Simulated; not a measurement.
Computed results, one entry a study.

**BAs (F-43m): from the cell to its phonons**

Symmetry: F-43m, No. 216, cubic system. The conventional cell has a = 4.809 Å, b = 4.809 Å, c = 4.809 Å, α = 90.00°, β = 90.00°, γ = 90.00°. Nearest to B lie 4 As at 2.08 Å. Nearest to As lie 4 B at 2.08 Å. Farther neighbours are not listed.

```xyz
2
Lattice="0.0000 2.4047 2.4047 2.4047 0.0000 2.4047 2.4047 2.4047 0.0000" Properties=species:S:1:pos:R:3 pbc="T T T"
B     0.0000    0.0000    0.0000
As    1.2023    1.2023    1.2023
```

```yaml
method: DFT PBE, scalar-relativistic, plane waves, PAW
program: unnamed code
settings_of_one_run: cutoff 420 eV, 12×12×12 k-mesh, 4×4×4 q-mesh, fixed occupations
cost: 4 runs, 2.4 min in all on 4 threads of AMD EPYC 7R43, shared host (the runs of this entry)
notes: The program’s warnings: phonon interpolation lacks quadrupole term. The program warns that the interpolation holds no quadrupole term, so branches close to Γ can be off in this crystal. These are harmonic frequencies at zero temperature: anharmonic shifts, linewidths and thermal expansion are left out.
space_group_after_relaxation_within_0p01_a: F-43m
volume_per_atom: 13.9 Å³
gap_on_the_k_mesh: 1.21 eV
highest_optical_mode_at_the_zone_centre_no_lo_to_term: 677 cm⁻¹
lowest_optical_zone_centre_mode: 677 cm⁻¹
lowest_mode_on_the_q_mesh_acoustic_modes_at_gamma_apart: 111 cm⁻¹
highest_frequency_on_the_path_or_at_a_solved_wavevector: 713 cm⁻¹
zero_point_energy_per_atom: 79.2 meV
heat_capacity_at_300_k: 17.4 J/(mol atoms K)
vibrational_entropy_at_300_k: 16.2 J/(mol atoms K)
debye_temperature_second_moment: 896 K
imaginary_modes_on_the_4x4x4_q_mesh: none
```

The structure is a minimum as far as tested: no mode is imaginary at the 8 irreducible wavevectors of the 4×4×4 mesh, and the softest away from the acoustic zeros lies at 111 cm⁻¹. Without the field, the optical modes at Γ form one degenerate level at 677 cm⁻¹.

[Logs are printed without paths, hosts, clocks, repeated set-up lines and the standing remarks that a program may print on its own settings, such as how far it seeks lower states.]

[Hosts, paths, dates, database ids (printed as entryN), source tags and the programs' standing remarks are cut or masked in the printed files.]
